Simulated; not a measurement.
## BP (F-43m): V_B-H2, q = 0

One charge state (0) of a complex in BP (F-43m), run in a cell of 54 host atoms with 1 B taken out and 2 H put in.

Method: plane-wave PAW DFT, r2SCAN; relaxation and single points of a defect supercell.

### Step 1. The structure

The cell holds 55 atoms: 26 B, 27 P and 2 H. Cell: a = 9.623 Å, b = 9.623 Å, c = 9.623 Å, α = 60.0°, β = 60.0°, γ = 60.0°. It derives from BP (space group F-43m). Nearest the centre at fractional (0.667, 0.333, 0.667): H55 at 0.46 Å, H54 at 0.46 Å, P22 at 1.96 Å, P24 at 1.96 Å, P40 at 1.96 Å, P28 at 1.96 Å, B35 at 3.21 Å, B29 at 3.21 Å.

Structure file:

```xyz
55
Lattice="0.0000 6.8046 6.8046 6.8046 0.0000 6.8046 6.8046 6.8046 0.0000" Properties=species:S:1:pos:R:3 pbc="T T T"
B     0.0000    0.0000    0.0000
P     3.4023    3.4023    3.4023
B     2.2682    2.2682    0.0000
P     5.6705    5.6705    3.4023
B     4.5364    4.5364    0.0000
P     7.9386    7.9386    3.4023
B     2.2682    0.0000    2.2682
P     5.6705    3.4023    5.6705
B     4.5364    2.2682    2.2682
P     7.9386    5.6705    5.6705
B     6.8046    4.5364    2.2682
P    10.2068    7.9386    5.6705
B     4.5364    0.0000    4.5364
P     7.9386    3.4023    7.9386
B     6.8046    2.2682    4.5364
P    10.2068    5.6705    7.9386
B     9.0727    4.5364    4.5364
P    12.4750    7.9386    7.9386
B     0.0000    2.2682    2.2682
P     3.4023    5.6705    5.6705
B     2.2682    4.5364    2.2682
P     5.6705    7.9386    5.6705
B     4.5364    6.8046    2.2682
P     7.9386   10.2068    5.6705
B     2.2682    2.2682    4.5364
P     5.6705    5.6705    7.9386
B     4.5364    4.5364    4.5364
P     7.9386    7.9386    7.9386
B     6.8046    6.8046    4.5364
P    10.2068   10.2068    7.9386
B     4.5364    2.2682    6.8046
P     7.9386    5.6705   10.2068
B     6.8046    4.5364    6.8046
P    10.2068    7.9386   10.2068
B     9.0727    6.8046    6.8046
P    12.4750   10.2068   10.2068
B     0.0000    4.5364    4.5364
P     3.4023    7.9386    7.9386
B     2.2682    6.8046    4.5364
P     5.6705   10.2068    7.9386
B     4.5364    9.0727    4.5364
P     7.9386   12.4750    7.9386
B     2.2682    4.5364    6.8046
P     5.6705    7.9386   10.2068
B     4.5364    6.8046    6.8046
P     7.9386   10.2068   10.2068
P    10.2068   12.4750   10.2068
B     4.5364    4.5364    9.0727
P     7.9386    7.9386   12.4750
B     6.8046    6.8046    9.0727
P    10.2068   10.2068   12.4750
B     9.0727    9.0727    9.0727
P    12.4750   12.4750   12.4750
H     6.5373    8.8055    6.5373
H     7.0718    9.3400    6.5373
```

Screening for the image-charge correction: ε∞ = 9.31, ε0 = 9.42, computed on the host (DFPT, PBEsol, on the r2SCAN cell), and a cell off the functional's own equilibrium shifts the ionic part.

The cell's shortest repeat is 9.6 Å.

Spin is on, and the cell's moment is fixed at 1 μB.

### Step 2. Relaxing the atoms, r2SCAN

Each atom starts 0.05 Å or so off its site in a random direction: a symmetric start keeps its symmetry, and would miss off-centre moves and Jahn–Teller distortions. Forces are taken on a 2×2×2 shifted mesh. The electron count is odd, so at least one spin is unpaired; this run locks the moment at 1 μB.

Contents of q0_M1.relax/input.yaml:

```yaml
crystal:
  lattice:
    - [0.0, 2.26818541, 2.26818541]
    - [2.26818541, 0.0, 2.26818541]
    - [2.26818541, 2.26818541, 0.0]
  atoms:
    - { symbol: B, position: [0.0, 0.0, 0.0] }
    - { symbol: P, position: [0.75, 0.75, 0.75] }
  supercell: [3, 3, 3]
  defects:
    - { vacancy: 46 }
    - { interstitial: { symbol: H, position: [0.647028, 0.313695, 0.647028] } }
    - { interstitial: { symbol: H, position: [0.647028, 0.313695, 0.725582] } }
basis:
  ecutwfc: 500
  xc_grid: 2
hamiltonian:
  xc: r2scan
  pseudopotentials: { kind: paw, paw: { folder: soft_1 } }
kpoints:
  mp_grid: { grid: [2, 2, 2], shift: [0.5, 0.5, 0.5] }
magnetization:
  spin_polarized: true
  initial_magnetization: 1
  spin_locking: { lock_magnetization: hard }
scf:
  occupations: { method: fixed }
  max_iter: 60
output:
  forces: true
  charged_corrections:
    epsilon: 9.31
    static_epsilon: 9.42
    defect_position: [0.666667, 0.333333, 0.666667]
relax:
  f_tol: 0.02
  max_steps: 80
  random_displacement: { amplitude: 0.05, seed: 1522 }
checkpoint:
  write: "../q0_M1.relax.run"
  compress: false
  write_wavefunctions: true
  write_every: 100000
```

Launch:

```bash
dft run input.yaml --threads 4 --pin off --max-ram 7536MiB --backend cpu --events-out ev --progress --plain --runs-dir out
```

Numbers of over 12 decimals in the logs are rounded to 6 here.

Output:

```text
[... repeated set-up lines and file paths are left out, and long positions are rounded to six places ...]
Warning: This run holds its total moment fixed (magnetization.spin_locking.lock_magnetization: hard) and mixes its density by anderson or broyden (scf.mixing.algorithm, typed or taken by auto). [...]
Engine: dft, aarch64-unknown-linux-gnu
Pseudopotentials: kind: paw
Pseudopotential: B, paw, valence charge 3, recommended cutoff 500 eV (meta_gga), soft_1/B.paw
Pseudopotential: P, paw, valence charge 5, recommended cutoff 500 eV (meta_gga), soft_1/P.paw
Pseudopotential: H, paw, valence charge 1, recommended cutoff 500 eV (meta_gga), soft_1/H.paw
Functional definition: r2SCAN
  parameter k0 = 0.174
  parameter k1 = 0.065
  parameter a1 = 4.9479
  exchange = r2scan_x(k0 = k0, k1 = k1, a1 = a1)
  correlation = r2scan_c
Crystal: 55 atoms, lattice volume = 630.129 Å³
Basis set: ecut = 500 eV, 16049 PW (Γ), exchange–correlation on 144×144×144 points (8 copies of the dense FFT grid, shifted against one another)
Bands: 163, of which v1, the nominal top of the filled ones, is band 108 counted from 1 (107 counted from 0)
Symmetry: 1 space group operations
k-points: 4 of 8 (time reversal used)
Non-local potential: B, projectors of the file, l = 0: 2, l = 1: 2, l = 2: 1
Non-local potential: P, projectors of the file, l = 0: 2, l = 1: 2, l = 2: 1
Non-local potential: H, projectors of the file, l = 0: 2, l = 1: 1
PAW form: soft (Blöchl's): semilocal exchange-correlation on the pseudo side does not see the compensation charge
PAW frozen core: B, regenerated for the run's functional (the file was generated under x = pbe(κ = 0.804, μ = 0.219515), c = pbe(β = 0.066725))
PAW frozen core: P, regenerated for the run's functional (the file was generated under x = pbe(κ = 0.804, μ = 0.219515), c = pbe(β = 0.066725))
PAW one-centre angular grid: B, 302 points (default); XC on 223 of its mesh's 2233 points in the sphere
PAW one-centre angular grid: P, 302 points (default); XC on 160 Gauss nodes
PAW one-centre angular grid: H, 302 points (default); XC on 160 Gauss nodes
Initial density: superposition of atomic densities (chi_scale 0.1, normalization cell)
Starting moments: Σ|m| = 1 μB on 55 of 55 sites
Initial wavefunctions: pseudopotential atomic-orbital guess
Functional: x = r2scan, c = r2scan; τ floored in thin density (d = 2e-4 eV/Å³)
SCF iter   1: F=—  HF=-24629.033932 eV  |F-HF|=—  |Δ(HF+E_count)|=         —  Δρ=4.25e-2 (↑4.25e-2 ↓4.25e-2)  dr2=4.86e1  dr2_τ=1.39e0  dr2_m=4.12e-2  M=1.000 μB ∫|m|=1.003 μB  β_m=1.20  ethr=3.10e-3  ⟨swp⟩=5.8  Hψ=4646  notcnv=0  defer=416
preconditioner: auto → Resta (q_TF=auto, 2.281 Å⁻¹)  ε∞=4.4  [insulator: Δε(μ)=0.083 eV  Ē_g=11.714 eV  n_scr=136 (ndim 8)  ℏωp=21.7 eV  f_vac=0.000  ε∞_Penn≈4.4]
spin=Collinear: Resta preconditioning applied to the charge; magnetization (m = ρ↑ − ρ↓) channel mixes plain (no charge-response kernel on spin).
SCF iter   2: F=—  HF=-24622.607317 eV  |F-HF|=—  |Δ(HF+E_count)|=    6.43e0  Δρ=2.94e-2 (↑2.94e-2 ↓2.94e-2)  dr2=2.19e1  dr2_τ=4.86e-2  dr2_m=7.15e-4  M=1.000 μB ∫|m|=1.073 μB  β_m=1.20  ethr=3.10e-3  ⟨swp⟩=2.0  Hψ=2030  notcnv=0  defer=415  κ⁻¹=1.0e0(r=1)
SCF iter   3: F=—  HF=-24619.384177 eV  |F-HF|=—  |Δ(HF+E_count)|=    3.22e0  Δρ=1.04e-2 (↑1.03e-2 ↓1.04e-2)  dr2=2.46e0  dr2_τ=9.86e-3  dr2_m=1.20e-3  M=1.000 μB ∫|m|=1.135 μB  β_m=1.20  ethr=3.10e-3  ⟨swp⟩=2.0  Hψ=1825  notcnv=0  defer=417  κ⁻¹=6.3e-2(r=2)
SCF iter   4: F=—  HF=-24619.307180 eV  |F-HF|=—  |Δ(HF+E_count)|=   7.70e-2  Δρ=5.17e-3 (↑5.17e-3 ↓5.15e-3)  dr2=7.06e-1  dr2_τ=1.99e-3  dr2_m=1.50e-4  M=1.000 μB ∫|m|=1.115 μB  β_m=1.20  ethr=1.15e-3  ⟨swp⟩=2.4  Hψ=1454  notcnv=0  defer=428  κ⁻¹=6.9e-3(r=3)
SCF iter   5: F=—  HF=-24619.276287 eV  |F-HF|=—  |Δ(HF+E_count)|=   3.09e-2  Δρ=1.08e-3 (↑1.08e-3 ↓9.92e-4)  dr2=1.61e-2  dr2_τ=5.62e-4  dr2_m=5.64e-4  M=1.000 μB ∫|m|=1.086 μB  β_m=1.20  ethr=3.28e-4  ⟨swp⟩=2.8  Hψ=1927  notcnv=0  defer=428  κ⁻¹=2.0e-4(r=4)
SCF iter   6: F=—  HF=-24619.281580 eV  |F-HF|=—  |Δ(HF+E_count)|=   5.29e-3  Δρ=7.41e-4 (↑7.18e-4 ↓7.41e-4)  dr2=7.77e-3  dr2_τ=1.70e-4  dr2_m=1.51e-5  M=1.000 μB ∫|m|=1.091 μB  β_m=1.20  ethr=7.51e-6  ⟨swp⟩=3.0  Hψ=1688  notcnv=0  defer=428  κ⁻¹=1.0e-4(r=5)
SCF iter   7: F=—  HF=-24619.285000 eV  |F-HF|=—  |Δ(HF+E_count)|=   3.42e-3  Δρ=2.66e-4 (↑2.60e-4 ↓2.66e-4)  dr2=8.03e-4  dr2_τ=2.14e-5  dr2_m=3.74e-5  M=1.000 μB ∫|m|=1.099 μB  β_m=1.20  ethr=3.61e-6  ⟨swp⟩=2.1  Hψ=2035  notcnv=0  defer=428  κ⁻¹=2.9e-5(r=6)
SCF iter   8: F=—  HF=-24619.285693 eV  |F-HF|=—  |Δ(HF+E_count)|=   6.93e-4  Δρ=1.41e-4 (↑1.32e-4 ↓1.41e-4)  dr2=3.18e-4  dr2_τ=3.21e-6  dr2_m=4.57e-6  M=1.000 μB ∫|m|=1.096 μB  β_m=1.20  ethr=3.74e-7  ⟨swp⟩=2.2  Hψ=1762  notcnv=0  defer=428  κ⁻¹=4.5e-6(r=7)
SCF iter   9: F=—  HF=-24619.285844 eV  |F-HF|=—  |Δ(HF+E_count)|=   1.51e-4  Δρ=3.57e-5 (↑3.57e-5 ↓3.44e-5)  dr2=2.31e-5  dr2_τ=3.38e-7  dr2_m=6.26e-7  M=1.000 μB ∫|m|=1.093 μB  β_m=1.20  ethr=1.48e-7  ⟨swp⟩=3.0  Hψ=1792  notcnv=0  defer=428  κ⁻¹=1.1e-6(r=8)
SCF iter  10: F=—  HF=-24619.285855 eV  |F-HF|=—  |Δ(HF+E_count)|=   1.17e-5  Δρ=1.14e-5 (↑1.14e-5 ↓1.11e-5)  dr2=2.04e-6  dr2_τ=1.33e-7  dr2_m=9.26e-8  M=1.000 μB ∫|m|=1.093 μB  β_m=1.20  ethr=4.65e-9  ⟨swp⟩=5.0  Hψ=3494  notcnv=0  κ⁻¹=2.4e-7(r=8)
SCF iter  11: F=-24619.285854 eV  HF=-24619.285855 eV  |F-HF|=8.33e-7  |Δ(HF+E_count)|=   8.82e-7  Δρ=6.31e-6 (↑6.18e-6 ↓6.31e-6)  dr2=6.34e-7  dr2_τ=5.41e-8  dr2_m=7.48e-9  M=1.000 μB ∫|m|=1.094 μB  ethr=9.50e-10  ⟨swp⟩=4.0  Hψ=3006  notcnv=0
SCF 1 converged in 11 iterations: F = -24619.285854 eV  dr2 = 6.34e-7
  greatest PAW one-centre occupation: 0.787 electrons in one spin orbital (limit 2), on the P atom at site 27 (counted from 0), in its partial waves of l = 0
relax step   1: F+E_penalty+E_count = -24619.28585378 eV  Δ(F+E_penalty+E_count) = +0.000e0 eV  max|allowed force component| = 4.580e0 eV/Å  Δτ_max = 0.0000 Å  (11 SCF iters, dr2 threshold 1.00e-5 eV, accepted)
[... the SCF cycles and remarks between the steps are left out from here to the last step ...]
relax step   2: F+E_penalty+E_count = -24621.56707561 eV  Δ(F+E_penalty+E_count) = -2.281e0 eV  max|allowed force component| = 2.008e0 eV/Å  Δτ_max = 0.1909 Å  (8 SCF iters, dr2 threshold 1.00e-4 eV, accepted)
relax step   3: F+E_penalty+E_count = -24622.24270263 eV  Δ(F+E_penalty+E_count) = -6.756e-1 eV  max|allowed force component| = 7.532e-1 eV/Å  Δτ_max = 0.1486 Å  (7 SCF iters, dr2 threshold 1.00e-4 eV, accepted)
[...]
SCF iter   1: F=—  HF=-24622.409407 eV  |F-HF|=—  |Δ(HF+E_count)|=         —  Δρ=8.23e-4 (↑7.88e-4 ↓8.23e-4)  dr2=8.87e-3  dr2_τ=3.30e-4  dr2_m=2.23e-5  M=1.000 μB ∫|m|=1.093 μB  β_m=1.20  ethr=4.22e-5  ⟨swp⟩=5.6  Hψ=2624  notcnv=0  defer=428
SCF iter   2: F=—  HF=-24622.410704 eV  |F-HF|=—  |Δ(HF+E_count)|=   1.30e-3  Δρ=5.93e-4 (↑5.88e-4 ↓5.93e-4)  dr2=4.60e-3  dr2_τ=2.88e-5  dr2_m=8.04e-7  M=1.000 μB ∫|m|=1.094 μB  β_m=1.20  ethr=4.13e-6  ⟨swp⟩=2.2  Hψ=1817  notcnv=0  defer=428  κ⁻¹=1.0e0(r=1)
SCF iter   3: F=—  HF=-24622.410692 eV  |F-HF|=—  |Δ(HF+E_count)|=   1.22e-5  Δρ=1.76e-4 (↑1.76e-4 ↓1.71e-4)  dr2=4.04e-4  dr2_τ=2.33e-6  dr2_m=9.36e-7  M=1.000 μB ∫|m|=1.094 μB  β_m=1.20  ethr=2.14e-6  ⟨swp⟩=2.2  Hψ=1482  notcnv=0  defer=428  κ⁻¹=7.6e-2(r=2)
SCF iter   4: F=—  HF=-24622.410733 eV  |F-HF|=—  |Δ(HF+E_count)|=   4.08e-5  Δρ=4.45e-5 (↑4.45e-5 ↓4.42e-5)  dr2=5.42e-5  dr2_τ=1.22e-7  dr2_m=1.38e-7  M=1.000 μB ∫|m|=1.094 μB  β_m=1.20  ethr=1.88e-7  ⟨swp⟩=2.4  Hψ=1661  notcnv=0  defer=420  κ⁻¹=5.1e-3(r=3)
SCF iter   5: F=—  HF=-24622.410526 eV  |F-HF|=—  |Δ(HF+E_count)|=   2.06e-4  Δρ=1.62e-5 (↑1.55e-5 ↓1.62e-5)  dr2=3.82e-6  dr2_τ=5.73e-8  dr2_m=1.19e-7  M=1.000 μB ∫|m|=1.094 μB  β_m=1.20  ethr=2.52e-8  ⟨swp⟩=2.2  Hψ=1614  notcnv=0  defer=408  κ⁻¹=6.4e-4(r=4)
SCF iter   6: F=—  HF=-24622.410528 eV  |F-HF|=—  |Δ(HF+E_count)|=   2.06e-6  Δρ=9.37e-6 (↑9.19e-6 ↓9.37e-6)  dr2=1.25e-6  dr2_τ=1.76e-8  dr2_m=1.30e-8  M=1.000 μB ∫|m|=1.094 μB  β_m=1.20  ethr=1.78e-9  ⟨swp⟩=2.9  Hψ=1693  notcnv=0  defer=409  κ⁻¹=1.6e-4(r=5)
SCF iter   7: F=—  HF=-24622.410529 eV  |F-HF|=—  |Δ(HF+E_count)|=   8.91e-7  Δρ=3.91e-6 (↑3.91e-6 ↓3.50e-6)  dr2=1.80e-7  dr2_τ=2.57e-9  dr2_m=8.48e-9  M=1.000 μB ∫|m|=1.094 μB  β_m=1.20  ethr=5.83e-10  ⟨swp⟩=2.6  Hψ=1756  notcnv=0  defer=409  κ⁻¹=3.0e-5(r=6)
SCF iter   8: F=—  HF=-24622.410530 eV  |F-HF|=—  |Δ(HF+E_count)|=   2.72e-7  Δρ=1.25e-6 (↑1.25e-6 ↓1.25e-6)  dr2=2.32e-8  dr2_τ=3.94e-10  dr2_m=1.29e-9  M=1.000 μB ∫|m|=1.094 μB  β_m=1.20  ethr=4.65e-11  ⟨swp⟩=5.0  Hψ=3583  notcnv=0  κ⁻¹=5.3e-6(r=7)
SCF iter   9: F=-24622.410530 eV  HF=-24622.410530 eV  |F-HF|=7.16e-9  |Δ(HF+E_count)|=   2.11e-8  Δρ=6.88e-7 (↑6.88e-7 ↓6.85e-7)  dr2=7.83e-9  dr2_τ=9.64e-11  dr2_m=5.42e-11  M=1.000 μB ∫|m|=1.094 μB  ethr=1.08e-11  ⟨swp⟩=4.9  Hψ=3224  notcnv=0
SCF 13 converged in 9 iterations: F = -24622.410530 eV  dr2 = 7.83e-9
relax step  13: F+E_penalty+E_count = -24622.41052967 eV  Δ(F+E_penalty+E_count) = -1.988e-3 eV  max|allowed force component| = 1.690e-2 eV/Å  Δτ_max = 0.0461 Å  (9 SCF iters, accepted)
NSCF: frozen V_eff on 4 k-points
the band table was solved once a step of the walk had ended and its energy, with any forces and stress, was formed, with the checks that follow a solve (7982 applications of the Hamiltonian). They found nothing against the state; [...]
iter 1 solved again at ethr=3.64e-12 eV; its pass at ethr=3.10e-3 eV (dr2=7.82e-9 eV) is discarded
SCF iter   1: F=—  HF=-24622.410530 eV  |F-HF|=—  |Δ(HF+E_count)|=         —  Δρ=6.87e-7 (↑6.87e-7 ↓6.84e-7)  dr2=7.81e-9  dr2_τ=9.62e-11  dr2_m=5.40e-11  M=1.000 μB ∫|m|=1.094 μB  β_m=1.20  ethr=3.64e-12  ⟨swp⟩=1.0  Hψ=3640  notcnv=0
SCF iter   2: F=-24622.410530 eV  HF=-24622.410530 eV  |F-HF|=4.42e-9  |Δ(HF+E_count)|=   3.69e-9  Δρ=5.15e-7 (↑5.15e-7 ↓5.15e-7)  dr2=4.45e-9  dr2_τ=4.89e-11  dr2_m=2.32e-12  M=1.000 μB ∫|m|=1.094 μB  ethr=3.63e-12  ⟨swp⟩=2.9  Hψ=2204  notcnv=0
SCF 14 converged in 2 iterations: F = -24622.410530 eV  dr2 = 4.45e-9
NSCF: frozen V_eff on 4 k-points
the band table was solved once a step of the walk had ended and its energy, with any forces and stress, was formed, with the checks that follow a solve (4879 applications of the Hamiltonian). They found nothing against the state; [...]
SCF converged after 2 iterations
Stability not checked: this state was not tested for a lower state beside it, because the mixer in use, unlike msr1, does not test its closes by its own steps (another_mixer; see scf.mixing.algorithm and scf.lower_state_search)
Magnetization: 1.0000 μB (108.0000 up, 107.0000 down)
Absolute magnetization: 1.0963 μB (∫|ρ↑−ρ↓|, with the PAW one-centre terms)
Spin contamination: 0.0051 ħ² per cell (⟨S²⟩ above its minimum at these occupations)
Per-site moments (μB) at R_I (Å): [(0.000396049, 0.809262), (0.013541, 0.808181), (0.000271441, 0.809279), [... 52 left out ...]
Free energy (F): -24622.410530 eV
Harris-Foulkes:  -24622.410530 eV  (|F-HF|=4.42e-9)
Internal energy: -24622.410530 eV  (E = F + TS)
E sigma→0 (E₀):  -24622.410530 eV
Fermi energy:    9.476104 (↑ 9.565476, ↓ 9.259981) eV
--- Per-component energies (eV) ---
  E_band       = 486.420308
  E_kinetic    = 3244.442552
  E_local      = -1683.402406  (includes V_loc(G=0)·N_el)
  E_nonlocal   = 1044.828300
  E_hartree    = 476.527869
  E_xc         = -2728.909119
  E_vxc        = -2929.862071  (∫ρ·V_xc dr)
  E_paw        = -17354.147865  (= ΣΔE_a)
  E_vpaw       = -275.722385  (= ΣTr[D̂ρ^β])
  E_aug_tail   = -0.000138  (compensation charges beyond the density's cutoff)
  E_vtau       = 133.080726  (kinetic-family band-sum trace: ∫τ·v_τ [+ j·A + Jᵃ·Aᵃ] dr)
  E_ewald      = -7618.817486
  E_core_change = -2.932238  (= ΣΔE_core)
  E_smearing   = -0.000000  (= −TS)
  E_closure    = -0.000000  (closes the sum)
  Σ components = -24622.410530   (vs F -24622.410530, Δ=0.00e0)
--- Forces (eV/Å), atoms counted from 1 ---
  atom   1  B      0.00134589    -0.00102560    -0.00317383
  atom   2  P     -0.00312965     0.00095633     0.00055045
  [... 19 atoms left out ...]
  atom  22  P     -0.00154464     0.00317422    -0.01689305
  [... 1 atom left out ...]
  atom  24  P     -0.00224932    -0.00456065    -0.01415235
  [... 3 atoms left out ...]
  atom  28  P     -0.00120612     0.00284462     0.00719732
  atom  29  B     -0.00993695    -0.00428538    -0.00455535
  [... 5 atoms left out ...]
  atom  35  B     -0.00424353     0.00454068    -0.01061410
  [... 4 atoms left out ...]
  atom  40  P     -0.00415872     0.00515427     0.00881649
  atom  41  B      0.00350563     0.00015934     0.00402953
  [... 3 atoms left out ...]
  atom  45  B      0.00542022     0.00478995     0.01471864
  [... 8 atoms left out ...]
  atom  54  H      0.00779861    -0.00743802     0.00344866
  atom  55  H     -0.00454509     0.01133976     0.00303004
  max |Σ_I F_I| component: 3.66e-3 eV/Å
--- Band table (eV; the first three rows and the last of 8) ---
  k-point 0 ↑: bands = ["-7.0632", "-6.0404", "-5.4300", "-5.3647", [... 155 left out ...] "15.6077", "15.6854", "15.6899", "16.6964"]
  k-point 1 ↑: bands = ["-6.7226", "-6.3722", "-6.0189", "-5.6965", [... 155 left out ...] "15.6252", "15.6989", "15.7121", "15.7528"]
  [... further k-points left out ...]
--- Relaxed structure (13 steps of the walk, 12 accepted, 0 SCFs on fresh bases) ---
  F+E_penalty+E_count = -24622.41052967 eV   max|allowed force component| = 1.690e-2 eV/Å
  atoms:
    - { symbol: B, position: [-0.000783, 0.000497, 0.000699] }
    - { symbol: P, position: [0.249092, 0.250243, 0.249670] }
    [... 19 atoms left out ...]
    - { symbol: P, position: [0.574736, 0.246717, 0.574901] }
    [... 1 atom left out ...]
    - { symbol: P, position: [0.578961, 0.242779, 0.937299] }
    [... 3 atoms left out ...]
    - { symbol: P, position: [0.582980, 0.592008, 0.580166] }
    - { symbol: B, position: [0.329002, 0.334196, 0.665846] }
    [... 5 atoms left out ...]
    - { symbol: B, position: [0.334553, 0.666291, 0.666187] }
    [... 4 atoms left out ...]
    - { symbol: P, position: [0.923986, 0.251125, 0.578755] }
    - { symbol: B, position: [0.666060, 0.000226, 0.667444] }
    [... 3 atoms left out ...]
    - { symbol: B, position: [0.665036, 0.333455, 0.329886] }
    [... 8 atoms left out ...]
    - { symbol: H, position: [0.629962, 0.332234, 0.609813] }
    - { symbol: H, position: [0.665216, 0.297486, 0.761371] }
```

Wall time 12 min (4 threads of Arm Neoverse V1, shared host); peak memory 3.5 GiB; 48 min of CPU time.

Relaxation path:

| step | energy less that of the first step (eV) | largest force component (eV/Å) |
| --- | --- | --- |
| 1 | 0.0000 | 4.5803 |
| 2 | -2.2812 | 2.0085 |
| 3 | -2.9568 | 0.7532 |
| 4 | -3.0899 | 0.4255 |
| 5 | -3.1209 | 0.0585 |
| 6 | -3.1215 | 0.0101 |
| 7 | -3.1215 | 0.0088 |
| 8 | -3.1216 | 0.0080 |
| 9 | -3.1217 | 0.0100 |
| 10 | -3.1217 | 0.0744 |
| 11 | -3.1227 | 0.0464 |
| 12 | -3.1222 | 0.1985 |
| 13 | -3.1247 | 0.0169 |

Relaxation step 12 was tried and not accepted.

The atoms that moved most (Å, from the sites as typed, ahead of the random displacement, the mean shift of all atoms taken out):

| atom | dx | dy | dz | length |
| --- | --- | --- | --- | --- |
| H55 | 0.128 | 0.370 | 0.017 | 0.392 |
| H54 | -0.133 | -0.366 | 0.013 | 0.390 |
| P22 | -0.085 | -0.113 | -0.078 | 0.161 |
| P24 | 0.086 | 0.114 | -0.076 | 0.161 |
| P28 | 0.032 | -0.021 | 0.060 | 0.071 |
| P40 | -0.029 | 0.022 | 0.061 | 0.071 |
| B43 | 0.029 | 0.032 | -0.006 | 0.044 |
| B45 | -0.028 | -0.031 | -0.007 | 0.043 |

The largest force component ends at 0.0169 eV/Å, within the tolerance of 0.02 eV/Å. The energy fell by 3.12 eV, counted from the randomly displaced start.

The atoms nearest to the centre after the run:

| atom | distance (Å) |
| --- | --- |
| H54 | 0.792 |
| H55 | 0.792 |
| P40 | 2.022 |
| P28 | 2.033 |
| P22 | 2.124 |
| P24 | 2.127 |
| B5 | 3.186 |
| B35 | 3.200 |
| B11 | 3.201 |
| B50 | 3.202 |
| B41 | 3.205 |
| B9 | 3.212 |
| B25 | 3.213 |
| B52 | 3.221 |
| B37 | 3.246 |
| B45 | 3.248 |

Neighbours of the added atoms: H54: P22 1.40, H55 1.50, P28 2.20 Å; H55: P24 1.40, H54 1.50, P40 2.19 Å.

[end of part 1 of 2]

[Logs are printed without paths, hosts, clocks, repeated set-up lines and the standing remarks that a program may print on its own settings, such as how far it seeks lower states.]

[Hosts, paths, dates, database ids (printed as entryN), source tags and the programs' standing remarks are cut or masked in the printed files.]

[A defect's name tells the site on which it was built; relaxed atoms can leave that site.]

[For some hosts the program warned that the k-mesh of the response run may be too coarse for force constants and the static dielectric constant; such warnings are not shown here.]
